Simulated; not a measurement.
# Angle-resolved view of the (100) face of fcc Cu (8-atom slab)

Wanted: the bands by layer, the work function or ionisation potential, and valence spectra of the (100) face of fcc Cu (8-atom slab).

What experiments report for this system:
- Work function, clean Cu(100) surface: 4.65 eV (UPS (He I) secondary electron cut-off, normal emission; single crystal cleaned by Ar+ bombardment and annealing in UHV). “Self-assembly of the chiral donor-acceptor molecule DCzDCN on Cu(100)”, 2023, arxiv:2310.19534.
- Work function, bare Cu(100) surface: 4.73 eV (clean single crystal surface, literature value; cited literature value, quoted in passing; measurement method and temperature not given). Quoted in “Contrasting Mechanisms for Photodissociation of Methyl Halides Adsorbed on Thin Films of C6H6 and C6F6”, 2021, arxiv:2101.10381.

Program: an electronic-structure code. Level of theory: DFT, PBEsol, plane-wave PAW, scalar-relativistic; PAW set soft_1. Results are calculated unless marked as measured.

This is a report of a sequence of runs, with most program output left out.

## 1. The structure

Symmetry: Fm-3m, No. 225, cubic system. The conventional cell has a = 3.615 Å, b = 3.615 Å, c = 3.615 Å, α = 90.00°, β = 90.00°, γ = 90.00°. Cu has 12 Cu at 2.56 Å nearest.

## 2. The crystal that the slab is cut from

The crystal itself, as given and without relaxation, is the reference for what the surface changes.

input.yaml

```yaml
crystal:
  lattice:
    - [0.0, 1.8075, 1.8075]
    - [1.8075, 0.0, 1.8075]
    - [1.8075, 1.8075, 0.0]
  atoms:
    - { symbol: Cu, position: [0.0, 0.0, 0.0] }
kpoints:
  mp_grid: { grid: [12, 12, 12] }
scf:
  occupations: { method: fermi_dirac, width: 0.05 }
  n_extra_bands: 4
hamiltonian:
  xc: pbesol
  pseudopotentials: { kind: paw, paw: { folder: soft_1 }, xc_functional: pbe }
output:
  forces: true
  stress: true
```

Started as:

```sh
dft run input.yaml --threads 8 --pin off --max-ram 22528MiB --backend cpu --events-out ev --progress --plain --runs-dir out
```

Run time: 1.5 s. Hardware: 8 threads of AMD EPYC 7B13 (Zen 3), shared host; peak memory 0.33 GiB.

This step gave:

```yaml
free_energy: -6588.7673 eV
energy_at_zero_smearing: -6588.7659 eV
smearing_term_ts: 0.002714 eV
fermi_energy: 16.08 eV
symmetry_operations: 48
pressure: -6.613 GPa
```

At this lattice the functional leaves a pressure of -6.6 GPa, which narrows the bands against the functional's own equilibrium.

The run ends at a pressure of -6.61 GPa.

## 3. Relaxation

System of this step: Cu. The cell holds 8 atoms: 8 Cu. Its edges and angles: a = 2.556 Å, b = 3.615 Å, c = 25.652 Å, α = 90.0°, β = 90.0°, γ = 135.0°. It derives from Cu. How the cell was made: stoichiometric; both faces alike. Regions: L1, 1 atom (1 Cu); L2, 1 atom (1 Cu); L3, 1 atom (1 Cu); mid, 2 atoms (2 Cu); rest, 3 atoms (3 Cu). Vacuum lies along c.

Levels and vacuum steps follow bond lengths, so the atoms are relaxed first. 2 atoms are held to stand for the bulk.

input.yaml

```yaml
crystal:
  lattice:
    - [2.556191014, 0.0, 0.0]
    - [-2.556191014, 2.556191014, 0.0]
    - [0.0, 0.0, 25.6525]
  atoms:
    - { symbol: Cu, position: [1.0, 1.0, 0.746613391] }
    - { symbol: Cu, position: [1.0, 0.5, 0.676152422] }
    - { symbol: Cu, position: [1.0, 1.0, 0.605691453] }
    - { symbol: Cu, position: [1.0, 0.5, 0.535230484] }
    - { symbol: Cu, position: [1.0, 1.0, 0.464769516] }
    - { symbol: Cu, position: [1.0, 0.5, 0.394308547] }
    - { symbol: Cu, position: [1.0, 1.0, 0.323847578] }
    - { symbol: Cu, position: [1.0, 0.5, 0.253386609] }
kpoints:
  mp_grid: { grid: [16, 16, 1] }
scf:
  occupations: { method: fermi_dirac, width: 0.05 }
  n_extra_bands: 8
hamiltonian:
  xc: pbesol
  pseudopotentials: { kind: paw, paw: { folder: soft_1 }, xc_functional: pbe }
output:
  forces: true
  write_potential: true
  volumetric_format: []
relax:
  f_tol: 0.03
  max_steps: 45
  constraints: [{ sites: [3, 4] }]
```

Elapsed: 19 s, on 8 threads; peak memory 1.2 GiB; 2.4 min of CPU time.

The steps of the relaxation:

| step | energy less that of the first step (eV) | largest force component (eV/Å) |
| --- | --- | --- |
| 1 | 0.0000 | 0.4712 |
| 2 | -0.0572 | 0.3069 |
| 3 | -0.0928 | 0.0434 |
| 4 | -0.0933 | 0.0009 |

Forces are held to the 16 operations that the run works with; a distortion that breaks them can't arise in this run.

The atoms that moved most (Å):

| atom | dx | dy | dz | length |
| --- | --- | --- | --- | --- |
| Cu1 | 0.000 | 0.000 | -0.244 | 0.244 |
| Cu8 | 0.000 | 0.000 | 0.244 | 0.244 |
| Cu7 | 0.000 | 0.000 | 0.125 | 0.125 |
| Cu2 | 0.000 | 0.000 | -0.125 | 0.125 |
| Cu3 | 0.000 | 0.000 | -0.068 | 0.068 |
| Cu6 | 0.000 | 0.000 | 0.068 | 0.068 |

Numbers from this step:

```yaml
free_energy: -52708.7317 eV
energy_at_zero_smearing: -52708.7218 eV
smearing_term_ts: 0.01979 eV
fermi_energy: 7.120 eV
symmetry_operations: 16
work_function_upper_face: 4.648 eV
work_function_lower_face: 4.648 eV
```

The relaxation ends 12 meV an atom lower, with a largest force component of 9.2e-4 eV/Å on the free atoms.

## 4. Bands by layer

This is the main run. States are solved along the surface zone's path and weighed by where they lie along the normal, since photoemission sees the top layers.

input.yaml

```yaml
crystal:
  lattice:
    - [2.556191014, 0.0, 0.0]
    - [-2.556191014, 2.556191014, 0.0]
    - [0.0, 0.0, 25.6525]
  atoms:
    - { symbol: Cu, position: [1.0, 1.0, 0.7371123442] }
    - { symbol: Cu, position: [1.0, 0.5, 0.6712716597] }
    - { symbol: Cu, position: [1.0, 1.0, 0.6030306178] }
    - { symbol: Cu, position: [1.0, 0.5, 0.535230484] }
    - { symbol: Cu, position: [1.0, 1.0, 0.464769516] }
    - { symbol: Cu, position: [1.0, 0.5, 0.3969693822] }
    - { symbol: Cu, position: [1.0, 1.0, 0.3287283403] }
    - { symbol: Cu, position: [1.0, 0.5, 0.2628876558] }
kpoints:
  mp_grid: { grid: [20, 20, 1] }
scf:
  occupations: { method: fermi_dirac, width: 0.05 }
  n_extra_bands: 8
hamiltonian:
  xc: pbesol
  pseudopotentials: { kind: paw, paw: { folder: soft_1 }, xc_functional: pbe }
output:
  forces: true
  write_potential: true
  volumetric_format: []
  dos:
    projected: true
    de: 0.05
    e_range: [-30, 12]
    method: { smearing: { sigma: 0.15, scheme: gaussian } }
  eigenstates:
    kpoints:
      - [0.5, 0.0, 0.0]
      - [0.45833333, 0.0, 0.0]
      - [0.41666667, 0.0, 0.0]
      - [0.375, 0.0, 0.0]
      - [0.33333333, 0.0, 0.0]
      - [0.29166667, 0.0, 0.0]
      # [... 29 more points ...]
      - [0.05555556, 0.05555556, 0.0]
      - [0.02777778, 0.02777778, 0.0]
    e_range: [-8.0, 4.0]
    unfold:
      supercell_matrix: [[1, 0, 0], [0, 1, 0], [0, 0, 1]]
      layers:
        axis: 3
        edges: [0.106957, 0.362849, 0.400038, 0.599962, 0.637151, 0.893042]
```

The job ended after 12 s (8 threads; peak memory 1.4 GiB).

This step gave:

| Item | Value |
| --- | --- |
| free energy | -52708.7331 eV |
| energy at zero smearing | -52708.7231 eV |
| smearing term TS | 0.02001 eV |
| Fermi energy | 7.123 eV |
| zero of energy | Fermi level |
| share of occupied states in no projected shell | 0.0147 of the occupied states in the window |
| DOS at the Fermi level | 2.420 states/eV/cell |
| work function, upper face | 4.656 eV |
| work function, lower face | 4.656 eV |

A(k,E), total over k along the path and E. Zero: Fermi level.

Ten even steps from '_' (0.1 eV⁻¹) to '@' (20.5 eV⁻¹), each cell a mean:
```
..__________________________________________________________
__..__________________..____________....____________________
..____________________________..____....____________________
____________________________..________..____________________
________________________..__..______....________________..__
__________________________....________..__________________..
________________________::--..____________________________::
..__....______________..::::::..__..____..______________..::
**==::::::::--====--------::::::::::::::--::----====----==--
%%@@@@**++**######******++******##%%##********######********
--==++@@@@##%%%%%%%%++========++##**********##%%%%%%##++====
::::::::++####++**%%%%%%######==::::----==**%%##++**%%%%%%##
::::--==============**##@@@@##**++====++**++==========**##@@
----==****--::....::::::::::--++========++==--::....::::::::
++++**++----::..::::--::......--++**++==------::..::::--::..
++==::....::::::::::........::::::::--==....::::::::::......
::......____..::..____..--==--............____..::..____..--
______________________....____....______..______________....
____________________________________________________________
____________________________________________________________
____________________________________________________________
____________________________________________________________
```
Columns: k along the path (Å⁻¹) from 0 to 6.94 (not evenly spaced); rows upwards: E (eV) from -7.7 to 2.65.

A(k,E), top over k along the path and E. Zero: Fermi level.

Ten even steps from '_' (0.02 eV⁻¹) to '@' (5.33 eV⁻¹), each cell a mean:
```
..__________________________________________________________
__..__________________________..____....____________________
____________________________________....____________________
____________________________..________..____________________
________________________..__..______..__________________..__
________________________..::..____________________________..
________________________::--..____________________________::
..__....__..__________......::......____..______________....
**++--------==****========--::::------::------++**++====++==
@@@@@@##**##%%######****++++****##@@##################****++
::--==@@%%**########**++======**##****####**##########**====
::::::::++##**++**##%%%%%%%%##==::::::::==**##**++**##%%%%%%
..::--====----==----==++******++====--==++==----==----==++**
--====++++::........::::....::==============::......::::::..
++++++==----::....::--::....::--==++====------::..::::--::..
----::..__..::::::::....::::::::..::::--......::::::::....::
........______::..____..::--::......____..____..::..____..::
______________________....______________..______________..__
____________________________________________________________
____________________________________________________________
____________________________________________________________
____________________________________________________________
```
Columns: k along the path (Å⁻¹) from 0 to 6.94 (not evenly spaced); rows upwards: E (eV) from -7.7 to 2.65.

A(k,E), middle over k along the path and E. Zero: Fermi level.

Ten even steps from '0' (0.0 eV⁻¹) to '9' (7.8 eV⁻¹), each cell a mean:
```
000000000000000000000000000000
010000000001000000010000000000
100000000000000100110000000000
000000000000000000010000000000
000000000000001000000000000000
000000000000001000010000000000
000000000000231000000000000002
000000000000122100001000000002
531222222222211222222122222122
787434677556555566555556765665
345887888743433355544568887434
122246656777556422334576567775
122345444578998643456654445789
223673211223223543345532112232
457532211221001367643322112210
542112211211111222441122112111
211100111101353111111001110014
000000000001101110001000000011
000000000000000000000000000000
000000000000000000000000000000
000000000000000000000000000000
000000000000000000000000000000
```
Columns: k along the path (Å⁻¹) from 0 to 6.94 (not evenly spaced); rows upwards: E (eV) from -7.7 to 2.65.

Peaks of A(k,E) at the labelled points: for each region the eleven nearest the zero at most, each over 6 % of that point's highest, and the highest may be left out; weight and spread sum the levels within three half widths or 0.3 eV, so near peaks share levels. Peaks of the spectral function, the first 40 of 162 rows:

| point | weight on | E (eV) | A (1/eV) | weight near the peak | rms spread of levels (eV) |
| --- | --- | --- | --- | --- | --- |
| (½,0) | total | -4.44 | 17.09 | 6 | 0.052 |
| (½,0) | total | -4.08 | 10.93 | 4 | 0.069 |
| (½,0) | total | -3.98 | 10.88 | 6 | 0.151 |
| (½,0) | total | -3.74 | 8.728 | 4 | 0.114 |
| (½,0) | total | -3.18 | 7.369 | 2 | 0 |
| (½,0) | total | -2.58 | 7.707 | 2 | 0 |
| (½,0) | total | -1.94 | 16.56 | 8 | 0.152 |
| (½,0) | total | -1.56 | 32.83 | 12 | 0.067 |
| (½,0) | total | -1.14 | 8.63 | 2 | 0 |
| (½,0) | total | 1.58 | 6.488 | 2 | 0 |
| (½,0) | total | 2.5 | 6.478 | 2 | 0 |
| (½,0) | top | -4.8 | 2.182 | 1.052 | 0.171 |
| (½,0) | top | -4.42 | 3.401 | 1.087 | 0.049 |
| (½,0) | top | -3.96 | 3.804 | 1.914 | 0.138 |
| (½,0) | top | -3.74 | 2.345 | 1.327 | 0.11 |
| (½,0) | top | -3.18 | 1.604 | 0.42 | 0 |
| (½,0) | top | -2.58 | 2.089 | 0.56 | 0 |
| (½,0) | top | -1.94 | 4.754 | 1.996 | 0.129 |
| (½,0) | top | -1.58 | 7.888 | 2.72 | 0.059 |
| (½,0) | top | -1.12 | 3.633 | 1 | 0 |
| (½,0) | top | 1.58 | 1.073 | 0.324 | 0 |
| (½,0) | top | 2.5 | 1.964 | 0.61 | 0 |
| (½,0) | middle | -4.82 | 2.759 | 2.559 | 0.222 |
| (½,0) | middle | -4.46 | 7.937 | 2.858 | 0.049 |
| (½,0) | middle | -4.1 | 3.573 | 1.465 | 0.164 |
| (½,0) | middle | -3.72 | 3.105 | 0.961 | 0.086 |
| (½,0) | middle | -3.18 | 2.71 | 0.741 | 0 |
| (½,0) | middle | -2.58 | 2.86 | 0.743 | 0 |
| (½,0) | middle | -2.14 | 4.719 | 2.052 | 0.107 |
| (½,0) | middle | -1.92 | 4.698 | 2.804 | 0.172 |
| (½,0) | middle | -1.52 | 12.01 | 4.477 | 0.074 |
| (½,0) | middle | 1.58 | 3.28 | 1.023 | 0 |
| (½,0) | middle | 2.5 | 1.464 | 0.442 | 0 |
| Γ | total | -3.88 | 4.644 | 2 | 0.138 |
| Γ | total | -3.5 | 5.334 | 2 | 0.135 |
| Γ | total | -3.02 | 18.18 | 9 | 0.155 |
| Γ | total | -2.74 | 11.78 | 10 | 0.23 |
| Γ | total | -2.46 | 16.38 | 10 | 0.19 |
| Γ | total | -2.1 | 21.83 | 11 | 0.152 |
| Γ | total | -1.78 | 18.19 | 8 | 0.146 |

The DOS has structure finer than the step of the table below, so its rows give means over 0.5 eV, whole bins alone (the curve runs from -11.3 to 4.17 eV). Peaks (eV: height): total -1.73: 36.0; Cu 3d -1.73: 35.2; Cu 4s -6.72: 1.27, -5.03: 1.76, -0.33: 1.32, 0.57: 1.32; Cu 4p* 2.38: 1.23, 2.88: 1.39, 3.58: 1.45, 3.98: 1.32.

* holds the states left over by the projection beside any projected weight of its own. The DOS by E, zero at the Fermi level; means over each step; values in states/eV/cell:

| E (eV) | total | Cu 3d | Cu 4s | Cu 4p* |
| --- | --- | --- | --- | --- |
| -10.5 | 0 | 0 | 0 | 0 |
| -10.0 | 3.9e-4 | 0 | 3.8e-4 | 0 |
| -9.5 | 0.128 | 1.2e-4 | 0.128 | 4.4e-4 |
| -9.0 | 0.413 | 0.00172 | 0.409 | 0.00279 |
| -8.5 | 0.552 | 0.00643 | 0.540 | 0.00558 |
| -8.0 | 0.778 | 0.0207 | 0.746 | 0.0107 |
| -7.5 | 0.906 | 0.0464 | 0.845 | 0.0151 |
| -7.0 | 1.16 | 0.107 | 1.03 | 0.0229 |
| -6.5 | 1.41 | 0.217 | 1.17 | 0.0314 |
| -6.0 | 1.81 | 0.479 | 1.29 | 0.0437 |
| -5.5 | 3.05 | 1.43 | 1.55 | 0.0692 |
| -5.0 | 6.76 | 4.98 | 1.67 | 0.104 |
| -4.5 | 12.8 | 11.4 | 1.21 | 0.166 |
| -4.0 | 15.5 | 14.8 | 0.424 | 0.246 |
| -3.5 | 19.4 | 18.6 | 0.455 | 0.341 |
| -3.0 | 25.3 | 24.3 | 0.615 | 0.398 |
| -2.5 | 25.4 | 24.7 | 0.457 | 0.258 |
| -2.0 | 29.8 | 29.1 | 0.526 | 0.164 |
| -1.5 | 23.3 | 22.5 | 0.714 | 0.102 |
| -1.0 | 3.56 | 2.38 | 0.995 | 0.189 |
| -0.5 | 2.71 | 1.17 | 1.15 | 0.393 |
| 0.0 | 2.44 | 0.786 | 1.15 | 0.495 |
| 0.5 | 2.45 | 0.588 | 1.17 | 0.691 |
| 1.0 | 2.21 | 0.390 | 1.01 | 0.814 |
| 1.5 | 2.23 | 0.299 | 0.924 | 1.01 |
| 2.0 | 2.12 | 0.213 | 0.733 | 1.18 |
| 2.5 | 1.86 | 0.149 | 0.576 | 1.14 |
| 3.0 | 1.69 | 0.108 | 0.456 | 1.13 |
| 3.5 | 2.37 | 0.142 | 0.970 | 1.26 |

This run's widths, added to any smearing of the DOS itself: Gaussian 0.6 eV, Lorentzian 0.1 eV. Intensity against binding energy, zero at the Fermi level; values in % of the maximum within 13 eV:

| binding energy (eV) | 21.2 eV | 40.8 eV | 600 eV | 1486.7 eV | 9251.7 eV |
| --- | --- | --- | --- | --- | --- |
| -1 | 0.412 | 0.404 | 0.415 | 0.430 | 0.834 |
| 0 | 2.67 | 2.53 | 2.75 | 3.38 | 20.5 |
| 1 | 18.0 | 18.3 | 18.1 | 19.0 | 44.2 |
| 2 | 99.4 | 99.2 | 99.4 | 99.4 | 98.8 |
| 3 | 82.0 | 77.5 | 82.4 | 83.1 | 86.6 |
| 4 | 52.6 | 48.8 | 53.0 | 53.7 | 61.6 |
| 5 | 19.0 | 17.1 | 19.5 | 21.1 | 63.9 |
| 6 | 2.79 | 2.54 | 3.06 | 4.39 | 42.1 |
| 7 | 0.872 | 0.809 | 1.07 | 2.10 | 31.8 |
| 8 | 0.379 | 0.355 | 0.521 | 1.26 | 22.7 |
| 9 | 0.194 | 0.182 | 0.270 | 0.668 | 12.2 |
| 10 | 0.0984 | 0.0935 | 0.104 | 0.130 | 0.891 |
| 11 | 0.0722 | 0.0688 | 0.0736 | 0.0799 | 0.252 |

Maxima picked by a test of local sharpness, so broad peaks and shoulders can be missing; peaks within 0.45 eV of a curve's cut are left out. Valence peaks, by row:

| photon energy (eV) | binding energy (eV) | height (% of the maximum within 13 eV) | main shell | its share (%) |
| --- | --- | --- | --- | --- |
| 21.2 | 1.9 | 100 | Cu 3d | 99.87 |
| 40.8 | 1.9 | 100 | Cu 3d | 99.91 |
| 600 | 1.95 | 100 | Cu 3d | 99.8 |
| 1487 | 1.95 | 100 | Cu 3d | 99.2 |
| 9252 | 4.45 | 68.59 | Cu 3d | 50.14 |
| 9252 | 1.9 | 100 | Cu 3d | 82.04 |

[end of part 1 of 2]

[Logs are printed without paths, hosts, clocks, repeated set-up lines and the standing remarks that a program may print on its own settings, such as how far it seeks lower states.]

[Hosts, paths, dates, database ids (printed as entryN), source tags and the programs' standing remarks are cut or masked in the printed files.]

[Maps of the electrostatic potential energy from the program leave out the sawtooth potential of an applied field or a dipole correction, so their vacuum need not be flat; work functions include it.]
